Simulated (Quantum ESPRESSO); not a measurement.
# GaN: the gap against the share of exact exchange, part 2 of 3

Aim: the gap of GaN for a series of mixing parameters, and the slope.

Quantum ESPRESSO 7.5; DFT PBE, scalar-relativistic, plane waves, PseudoDojo norm-conserving pseudopotentials, table sr-pbe-0.4.1-standard (the session's first sound run).

So far, gap on the ground-state mesh (eV): step 2 (ground state) 1.76.

## 3. Hybrid run, α = 0.01

A share α of the semilocal exchange (in the screened form, of its short-range part) is replaced by exact exchange; cell, mesh and files are the same in all hybrid runs, which are listed by α.

This step: DFT HSE-type hybrid, scalar-relativistic, plane waves, PseudoDojo norm-conserving pseudopotentials, table sr-pbe-0.4.1-standard (Quantum ESPRESSO 7.5).

Contents of scf.in:

```
&CONTROL
  calculation = 'scf'
  prefix      = 'x'
  outdir      = './tmp'
  pseudo_dir  = './pseudo'
  tprnfor     = .false.
  tstress     = .false.
/
&SYSTEM
  ibrav        = 0
  nat          = 2
  ntyp         = 2
  ecutwfc      = 84.0
  input_dft    = 'hse'
  occupations  = 'fixed'
  nbnd         = 11
  nqx1         = 3
  nqx2         = 3
  nqx3         = 3
  ecutfock     = 126
  exx_fraction = 0.01
/
&ELECTRONS
  conv_thr         = 1.0d-08
  mixing_beta      = 0.7
  electron_maxstep = 100
/
ATOMIC_SPECIES
 Ga     69.7230  Ga.upf
 N      14.0070  N.upf
CELL_PARAMETERS angstrom
     0.000000000    2.253501000    2.253501000
     2.253501000    0.000000000    2.253501000
     2.253501000    2.253501000    0.000000000
ATOMIC_POSITIONS crystal
 Ga     0.000000000   0.000000000   0.000000000
 N      0.250000000   0.250000000   0.250000000
K_POINTS automatic
 6 6 6 0 0 0
```

The run is started by

```sh
$ OMP_NUM_THREADS=1 mpirun -n 4 pw.x -nk 4 -in scf.in > scf.out
```

Log:

```text
[banner, memory and clock lines left out]
Program PWSCF v.7.5

     IMPORTANT: XC functional enforced from input :
     Exchange-correlation= HSE
                           (   1   4  12   4   0   0   0)
     EXX-fraction              =        0.25
     Any further DFT definition will be discarded
     Please, verify this is what you really want

     EXX fraction changed:   0.01
     Message from routine setup :
     BEWARE: nonlinear core correction is not consistent with hybrid XC
     Message from routine setup:
     using ibrav=0 with symmetry is DISCOURAGED, use correct ibrav instead

     EXX: q-point mesh:     3    3    3
     EXX: setup a grid of 189 q-points centered on each k-point
     (set verbosity='high' to see the list)

     G-vector sticks info

     bravais-lattice index     =            0
     lattice parameter (alat)  =       6.0224  a.u.
     unit-cell volume          =     154.4542 (a.u.)^3
     number of atoms/cell      =            2
     number of atomic types    =            2
     number of electrons       =        18.00
     number of Kohn-Sham states=           11
     kinetic-energy cutoff     =      84.0000  Ry
     charge density cutoff     =     336.0000  Ry
     cutoff for Fock operator  =     126.0000  Ry
     scf convergence threshold =      1.0E-08
     mixing beta               =       0.7000
     number of iterations used =            8  plain     mixing
     Exchange-correlation= HSE
                           (   1   4  12   4   0   0   0)
     EXX-fraction              =        0.01

     celldm(1)=   6.022428  celldm(2)=   0.000000  celldm(3)=   0.000000
     celldm(4)=   0.000000  celldm(5)=   0.000000  celldm(6)=   0.000000

     crystal axes: (cart. coord. in units of alat)
               a(1) = (   0.000000   0.707107   0.707107 )
               a(2) = (   0.707107   0.000000   0.707107 )
               a(3) = (   0.707107   0.707107   0.000000 )

     reciprocal axes: (cart. coord. in units 2 pi/alat)
               b(1) = ( -0.707107  0.707107  0.707107 )
               b(2) = (  0.707107 -0.707107  0.707107 )
               b(3) = (  0.707107  0.707107 -0.707107 )

     PseudoPot. # 1 for Ga read from file:
     ./pseudo/Ga.upf
     Pseudo is Norm-conserving + core correction, Zval = 13.0
     Using radial grid of 1902 points,  6 beta functions with:
                l(1) =   0
                l(2) =   0
                l(3) =   1
                l(4) =   1
                l(5) =   2
                l(6) =   2

     PseudoPot. # 2 for N  read from file:
     ./pseudo/N.upf
     Pseudo is Norm-conserving + core correction, Zval =  5.0
     Using radial grid of 1058 points,  4 beta functions with:
                l(1) =   0
                l(2) =   0
                l(3) =   1
                l(4) =   1

     atomic species   valence    mass     pseudopotential
     Ga               13.00    69.72300     Ga( 1.00)
     N                 5.00    14.00700     N ( 1.00)

     24 Sym. Ops. (no inversion) found

   Cartesian axes

     site n.     atom                  positions (alat units)
         1        Ga     tau(   1) = (   0.0000000   0.0000000   0.0000000  )
         2        N      tau(   2) = (   0.3535534   0.3535534   0.3535534  )

     number of k points=    16
                       cart. coord. in units 2pi/alat
        k(    1) = (   0.0000000   0.0000000   0.0000000), wk =   0.0092593
        k(    2) = (   0.1178511   0.1178511  -0.1178511), wk =   0.0740741
        k(    3) = (   0.2357023   0.2357023  -0.2357023), wk =   0.0740741
        k(    4) = (  -0.3535534  -0.3535534   0.3535534), wk =   0.0370370
        k(    5) = (   0.2357023   0.0000000  -0.0000000), wk =   0.0555556
        k(    6) = (   0.3535534   0.1178511  -0.1178511), wk =   0.2222222
        k(    7) = (  -0.2357023  -0.4714045   0.4714045), wk =   0.2222222
        k(    8) = (  -0.1178511  -0.3535534   0.3535534), wk =   0.2222222
        k(    9) = (   0.0000000  -0.2357023   0.2357023), wk =   0.1111111
        k(   10) = (   0.4714045   0.0000000  -0.0000000), wk =   0.0555556
        k(   11) = (  -0.1178511  -0.5892557   0.5892557), wk =   0.2222222
        k(   12) = (  -0.0000000  -0.4714045   0.4714045), wk =   0.1111111
        k(   13) = (  -0.7071068   0.0000000   0.0000000), wk =   0.0277778
        k(   14) = (  -0.2357023  -0.4714045   0.7071068), wk =   0.2222222
        k(   15) = (  -0.1178511  -0.3535534   0.5892557), wk =   0.2222222
        k(   16) = (  -0.7071068   0.2357023   0.0000000), wk =   0.1111111

     Dense  grid:    16145 G-vectors     FFT dimensions: (  36,  36,  36)

     EXX: ACE will be initialized later

     Initial potential from superposition of free atoms

     starting charge      17.9973, renormalised to      18.0000
     Starting wfcs are   13 randomized atomic wfcs

     per-process dynamical memory:    14.9 Mb

     Self-consistent Calculation

     iteration #  1     ecut=    84.00 Ry     beta= 0.70
     Davidson diagonalization with overlap
     ethr =  1.00E-02,  avg # of iterations =  2.9

     total energy              =    -173.51682221 Ry
     estimated scf accuracy    <       0.52450954 Ry

     iteration #  2     ecut=    84.00 Ry     beta= 0.70
     Davidson diagonalization with overlap
     ethr =  2.91E-03,  avg # of iterations =  2.6

     total energy              =    -173.67557394 Ry
     estimated scf accuracy    <       0.48567937 Ry

     iteration #  3     ecut=    84.00 Ry     beta= 0.70
     Davidson diagonalization with overlap
     ethr =  2.70E-03,  avg # of iterations =  2.0

     negative rho (up, down):  7.188E-07 0.000E+00

     total energy              =    -173.75656589 Ry
     estimated scf accuracy    <       0.00391563 Ry

     iteration #  4     ecut=    84.00 Ry     beta= 0.70
     Davidson diagonalization with overlap
     ethr =  2.18E-05,  avg # of iterations =  4.6

     total energy              =    -173.75900926 Ry
     estimated scf accuracy    <       0.00701532 Ry

     iteration #  5     ecut=    84.00 Ry     beta= 0.70
     Davidson diagonalization with overlap
     ethr =  2.18E-05,  avg # of iterations =  2.0

     total energy              =    -173.75939919 Ry
     estimated scf accuracy    <       0.00063471 Ry

     iteration #  6     ecut=    84.00 Ry     beta= 0.70
     Davidson diagonalization with overlap
     ethr =  3.53E-06,  avg # of iterations =  2.2

     total energy              =    -173.75948686 Ry
     estimated scf accuracy    <       0.00003161 Ry

     iteration #  7     ecut=    84.00 Ry     beta= 0.70
     Davidson diagonalization with overlap
[...]
10.1924  15.3996  19.2854

          k = 0.4714 0.0000-0.0000 (  2016 PWs)   bands (ev):

    -4.4311  -2.8485  -2.7600  -2.7600  -2.6131  -1.8962   5.9423   8.4848
     8.4848  14.8651  17.5931

          k =-0.1179-0.5893 0.5893 (  2013 PWs)   bands (ev):

    -4.3340  -2.8645  -2.7318  -2.7266  -2.6092  -1.0747   4.8594   7.2464
     8.2855  15.1288  18.0404

          k =-0.0000-0.4714 0.4714 (  2015 PWs)   bands (ev):

    -4.3367  -2.8688  -2.7581  -2.7100  -2.6504  -0.8594   4.7579   6.3024
     8.7883  16.3607  18.4475

          k =-0.7071 0.0000 0.0000 (  2044 PWs)   bands (ev):

    -4.3105  -2.8963  -2.6785  -2.6785  -2.5943  -0.9165   4.4791   7.9029
     7.9029  13.9731  17.2845

          k =-0.2357-0.4714 0.7071 (  2012 PWs)   bands (ev):

    -4.3977  -2.8447  -2.8241  -2.7221  -2.6325  -1.4836   5.2933   7.4690
     8.7436  16.5627  18.2491

          k =-0.1179-0.3536 0.5893 (  2012 PWs)   bands (ev):

    -4.3365  -2.8590  -2.7945  -2.6880  -2.6452  -0.8577   4.5788   6.8904
     8.2324  17.1366  18.1320

          k =-0.7071 0.2357 0.0000 (  2002 PWs)   bands (ev):

    -4.3074  -2.8519  -2.7763  -2.6723  -2.6295  -0.7064   4.7770   7.1741
     7.1772  15.9130  18.5210

     highest occupied, lowest unoccupied level (ev):    10.5948   12.3515

!    total energy              =    -173.75949374 Ry
     estimated scf accuracy    <          1.6E-09 Ry

     convergence has been achieved in  10 iterations

     Using ACE for calculation of exact exchange

     EXX grid:     3695 G-vectors     FFT dimensions: (  24,  24,  24)
     ACE projected onto    11 (nbndproj) and applied to    11 (nbnd) bands

     EXX: now go back to refine exchange calculation

     per-process dynamical memory:   471.6 Mb

     Self-consistent Calculation

     iteration #  1     ecut=    84.00 Ry     beta= 0.70
     Davidson diagonalization with overlap
     ethr =  1.35E-10,  avg # of iterations =  7.6

     total energy              =    -173.49997460 Ry
     estimated scf accuracy    <       0.00003473 Ry

     iteration #  2     ecut=    84.00 Ry     beta= 0.70
     Davidson diagonalization with overlap
     ethr =  1.93E-07,  avg # of iterations =  2.0

     total energy              =    -173.49998436 Ry
     estimated scf accuracy    <       0.00000157 Ry

     iteration #  3     ecut=    84.00 Ry     beta= 0.70
     Davidson diagonalization with overlap
     ethr =  8.74E-09,  avg # of iterations =  2.0

     total energy              =    -173.49998461 Ry
     estimated scf accuracy    <       0.00000014 Ry

     iteration #  4     ecut=    84.00 Ry     beta= 0.70
     Davidson diagonalization with overlap
     ethr =  7.62E-10,  avg # of iterations =  2.0

     End of self-consistent calculation

          k = 0.0000 0.0000 0.0000 (  1989 PWs)   bands (ev):

[...]
k = 0.1179 0.1179-0.1179 (  2007 PWs)   bands (ev):

[...]
k = 0.2357 0.2357-0.2357 (  2006 PWs)   bands (ev):

[...]
k =-0.3536-0.3536 0.3536 (  2006 PWs)   bands (ev):

[...]
k = 0.2357 0.0000-0.0000 (  2001 PWs)   bands (ev):

[...]
k = 0.3536 0.1179-0.1179 (  2008 PWs)   bands (ev):

[...]
k =-0.2357-0.4714 0.4714 (  2018 PWs)   bands (ev):

[...]
k =-0.1179-0.3536 0.3536 (  2005 PWs)   bands (ev):

[...]
k = 0.0000-0.2357 0.2357 (  2003 PWs)   bands (ev):

[...]
k = 0.4714 0.0000-0.0000 (  2016 PWs)   bands (ev):

[...]
k =-0.1179-0.5893 0.5893 (  2013 PWs)   bands (ev):

[...]
k =-0.0000-0.4714 0.4714 (  2015 PWs)   bands (ev):

[...]
k =-0.7071 0.0000 0.0000 (  2044 PWs)   bands (ev):

[...]
k =-0.2357-0.4714 0.7071 (  2012 PWs)   bands (ev):

[...]
k =-0.1179-0.3536 0.5893 (  2012 PWs)   bands (ev):

[...]
k =-0.7071 0.2357 0.0000 (  2002 PWs)   bands (ev):

[...]
highest occupied, lowest unoccupied level (ev):    10.5660   12.3656

!    total energy              =    -173.49998463 Ry
     estimated scf accuracy    <          4.3E-09 Ry

     convergence has been achieved in   4 iterations

     Using ACE for calculation of exact exchange
     ACE projected onto    11 (nbndproj) and applied to    11 (nbnd) bands

     total energy              =    -173.49998473 Ry
     Harris-Foulkes estimate   =    -173.49998473 Ry
     est. exchange err (dexx)  =       0.00000009 Ry
     - averaged Fock potential =       0.32503500 Ry
     + Fock energy (ACE)       =      -0.16249788 Ry

     EXX: now go back to refine exchange calculation

     per-process dynamical memory:   470.2 Mb

     Self-consistent Calculation

     iteration #  1     ecut=    84.00 Ry     beta= 0.70
     Davidson diagonalization with overlap
     ethr =  7.62E-10,  avg # of iterations =  2.0

     Threshold (ethr) on eigenvalues was too large:
     Diagonalizing with lowered threshold

     Davidson diagonalization with overlap
     ethr =  1.78E-11,  avg # of iterations =  2.0

     End of self-consistent calculation

          k = 0.0000 0.0000 0.0000 (  1989 PWs)   bands (ev):

[...]
k = 0.1179 0.1179-0.1179 (  2007 PWs)   bands (ev):

[...]
k = 0.2357 0.2357-0.2357 (  2006 PWs)   bands (ev):

[...]
k =-0.3536-0.3536 0.3536 (  2006 PWs)   bands (ev):

[...]
k = 0.2357 0.0000-0.0000 (  2001 PWs)   bands (ev):

[...]
k = 0.3536 0.1179-0.1179 (  2008 PWs)   bands (ev):

[...]
k =-0.2357-0.4714 0.4714 (  2018 PWs)   bands (ev):

[...]
k =-0.1179-0.3536 0.3536 (  2005 PWs)   bands (ev):

[...]
k = 0.0000-0.2357 0.2357 (  2003 PWs)   bands (ev):

    -4.8046  -2.9439  -2.9419  -2.7327  -2.7299  -2.5077   6.8372   8.8347
    10.1629  15.4187  19.3104

          k = 0.4714 0.0000-0.0000 (  2016 PWs)   bands (ev):

    -4.5111  -2.8903  -2.8014  -2.8014  -2.6520  -1.9520   5.8972   8.4437
     8.4437  14.8817  17.6177

          k =-0.1179-0.5893 0.5893 (  2013 PWs)   bands (ev):

    -4.4082  -2.9065  -2.7727  -2.7677  -2.6484  -1.1329   4.8073   7.2038
     8.2429  15.1461  18.0680

          k =-0.0000-0.4714 0.4714 (  2015 PWs)   bands (ev):

    -4.4115  -2.9109  -2.7994  -2.7501  -2.6898  -0.9163   4.7048   6.2564
     8.7485  16.3817  18.4802

          k =-0.7071 0.0000 0.0000 (  2044 PWs)   bands (ev):

    -4.3827  -2.9385  -2.7192  -2.7192  -2.6335  -0.9766   4.4255   7.8581
     7.8581  13.9871  17.3085

          k =-0.2357-0.4714 0.7071 (  2012 PWs)   bands (ev):

    -4.4754  -2.8867  -2.8661  -2.7627  -2.6719  -1.5395   5.2436   7.4276
     8.7086  16.5853  18.2766

          k =-0.1179-0.3536 0.5893 (  2012 PWs)   bands (ev):

    -4.4111  -2.9011  -2.8359  -2.7281  -2.6848  -0.9143   4.5244   6.8468
     8.1948  17.1609  18.1594

          k =-0.7071 0.2357 0.0000 (  2002 PWs)   bands (ev):

    -4.3802  -2.8937  -2.8176  -2.7127  -2.6690  -0.7642   4.7237   7.1313
     7.1339  15.9320  18.5514

     highest occupied, lowest unoccupied level (ev):    10.5660   12.3658

!    total energy              =    -173.49998473 Ry
     estimated scf accuracy    <          3.6E-09 Ry

     convergence has been achieved in   1 iterations

     Using ACE for calculation of exact exchange
     ACE projected onto    11 (nbndproj) and applied to    11 (nbnd) bands

!!   total energy              =    -173.49998473 Ry
     Harris-Foulkes estimate   =    -173.49998473 Ry
     est. exchange err (dexx)  =          2.1E-11 Ry
     - averaged Fock potential =       0.32499510 Ry
     + Fock energy (ACE)       =      -0.16249722 Ry

     EXX self-consistency reached

     XML data file, charge density, pseudopotentials, collected wavefunctions
```

Wall time 20 s (4 MPI ranks of Arm Neoverse V1, shared host); peak memory 0.49 GiB.

Numbers from this step:

| Property | Result |
| --- | --- |
| free energy | -2360.5875 eV |
| energy per atom | -1180.2938 eV |
| gap on the mesh of this run | 1.800 eV |

At α = 0.01 the gap is 1.800 eV.

## 4. Hybrid run, α = 0.05

The geometry of step 3 again, with the exact exchange changed.

scf.in, as its differences from that of step 3:

```diff
@@ -20,3 +20,3 @@
   ecutfock     = 126
-  exx_fraction = 0.01
+  exx_fraction = 0.05
 /
```

Log:

```text
[banner, memory and clock lines left out]
Program PWSCF v.7.5

     IMPORTANT: XC functional enforced from input :
     Exchange-correlation= HSE
                           (   1   4  12   4   0   0   0)
     EXX-fraction              =        0.25
     Any further DFT definition will be discarded
     Please, verify this is what you really want

     EXX fraction changed:   0.05
     Message from routine setup :
     BEWARE: nonlinear core correction is not consistent with hybrid XC
[...]
estimated scf accuracy    <          2.8E-09 Ry

     convergence has been achieved in   3 iterations

     Using ACE for calculation of exact exchange
     ACE projected onto    11 (nbndproj) and applied to    11 (nbnd) bands

!!   total energy              =    -172.46253357 Ry
     Harris-Foulkes estimate   =    -172.46253358 Ry
     est. exchange err (dexx)  =          6.6E-09 Ry
     - averaged Fock potential =       1.62338671 Ry
     + Fock energy (ACE)       =      -0.81168623 Ry

     EXX self-consistency reached

     XML data file, charge density, pseudopotentials, collected wavefunctions
```

Elapsed: 21 s, on 4 MPI ranks; peak memory 0.49 GiB; 84 s of CPU time.

At α = 0.05 the gap is 1.974 eV, +174 meV from α = 0.01.

## 5. Hybrid run, α = 0.1

The geometry of step 4 again, with the exact exchange changed.

scf.in, as its differences from that of step 4:

```diff
@@ -20,3 +20,3 @@
   ecutfock     = 126
-  exx_fraction = 0.05
+  exx_fraction = 0.1
 /
```

Log:

```text
[banner, memory and clock lines left out]
Program PWSCF v.7.5

     IMPORTANT: XC functional enforced from input :
     Exchange-correlation= HSE
                           (   1   4  12   4   0   0   0)
     EXX-fraction              =        0.25
     Any further DFT definition will be discarded
     Please, verify this is what you really want

     EXX fraction changed:   0.10
     Message from routine setup :
     BEWARE: nonlinear core correction is not consistent with hybrid XC
[...]
estimated scf accuracy    <          4.9E-09 Ry

     convergence has been achieved in   2 iterations

     Using ACE for calculation of exact exchange
     ACE projected onto    11 (nbndproj) and applied to    11 (nbnd) bands

!!   total energy              =    -171.16703571 Ry
     Harris-Foulkes estimate   =    -171.16703571 Ry
     est. exchange err (dexx)  =          4.5E-10 Ry
     - averaged Fock potential =       3.24271822 Ry
     + Fock energy (ACE)       =      -1.62135860 Ry

     EXX self-consistency reached

     XML data file, charge density, pseudopotentials, collected wavefunctions
```

Run time: 27 s. Hardware: 4 MPI ranks; peak memory 0.49 GiB; 1.8 min of CPU time.

At α = 0.1 the gap is 2.194 eV, +221 meV from α = 0.05.

## 6. Hybrid run, α = 0.15

Against step 5, at the same geometry, the exact exchange changes.

scf.in, as its differences from that of step 5:

```diff
@@ -20,3 +20,3 @@
   ecutfock     = 126
-  exx_fraction = 0.1
+  exx_fraction = 0.15
 /
```

Log:

```text
[banner, memory and clock lines left out]
Program PWSCF v.7.5

     IMPORTANT: XC functional enforced from input :
     Exchange-correlation= HSE
                           (   1   4  12   4   0   0   0)
     EXX-fraction              =        0.25
     Any further DFT definition will be discarded
     Please, verify this is what you really want

     EXX fraction changed:   0.15
     Message from routine setup :
     BEWARE: nonlinear core correction is not consistent with hybrid XC
[...]
convergence has been achieved in   1 iterations

     Using ACE for calculation of exact exchange
     ACE projected onto    11 (nbndproj) and applied to    11 (nbnd) bands
     BEWARE: negative dexx:  -0.244E-09

!!   total energy              =    -169.87300060 Ry
     Harris-Foulkes estimate   =    -169.87300060 Ry
     est. exchange err (dexx)  =          2.4E-10 Ry
     - averaged Fock potential =       4.85795606 Ry
     + Fock energy (ACE)       =      -2.42897720 Ry

     EXX self-consistency reached

     XML data file, charge density, pseudopotentials, collected wavefunctions
```

It took 34 s on 4 MPI ranks; peak memory 0.49 GiB; 2.2 min of CPU time.

At α = 0.15 the gap is 2.418 eV, +224 meV from α = 0.1.

## 7. Hybrid run, α = 0.2

The geometry of step 6 again, with the exact exchange changed.

scf.in, as its differences from that of step 6:

```diff
@@ -20,3 +20,3 @@
   ecutfock     = 126
-  exx_fraction = 0.15
+  exx_fraction = 0.2
 /
```

Log:

```text
[banner, memory and clock lines left out]
Program PWSCF v.7.5

     IMPORTANT: XC functional enforced from input :
     Exchange-correlation= HSE
                           (   1   4  12   4   0   0   0)
     EXX-fraction              =        0.25
     Any further DFT definition will be discarded
     Please, verify this is what you really want

     EXX fraction changed:   0.20
     Message from routine setup :
     BEWARE: nonlinear core correction is not consistent with hybrid XC
[...]
estimated scf accuracy    <          3.5E-09 Ry

     convergence has been achieved in   1 iterations

     Using ACE for calculation of exact exchange
     ACE projected onto    11 (nbndproj) and applied to    11 (nbnd) bands

!!   total energy              =    -168.58042914 Ry
     Harris-Foulkes estimate   =    -168.58042914 Ry
     est. exchange err (dexx)  =          5.1E-10 Ry
     - averaged Fock potential =       6.46906182 Ry
     + Fock energy (ACE)       =      -3.23452753 Ry

     EXX self-consistency reached

     XML data file, charge density, pseudopotentials, collected wavefunctions
```

Elapsed: 33 s, on 4 MPI ranks; peak memory 0.49 GiB; 2.2 min of CPU time.

At α = 0.2 the gap is 2.645 eV, +227 meV from α = 0.15.

(Continued in part 3 of 3.)

[Launcher and loader lines and one remark on files are left out of these logs.]

[Logs are printed without paths, hosts, clocks, repeated set-up lines and the standing remarks that a program may print on its own settings, such as how far it seeks lower states.]

[Hosts, paths, dates, database ids (printed as entryN), source tags and the programs' standing remarks are cut or masked in the printed files.]
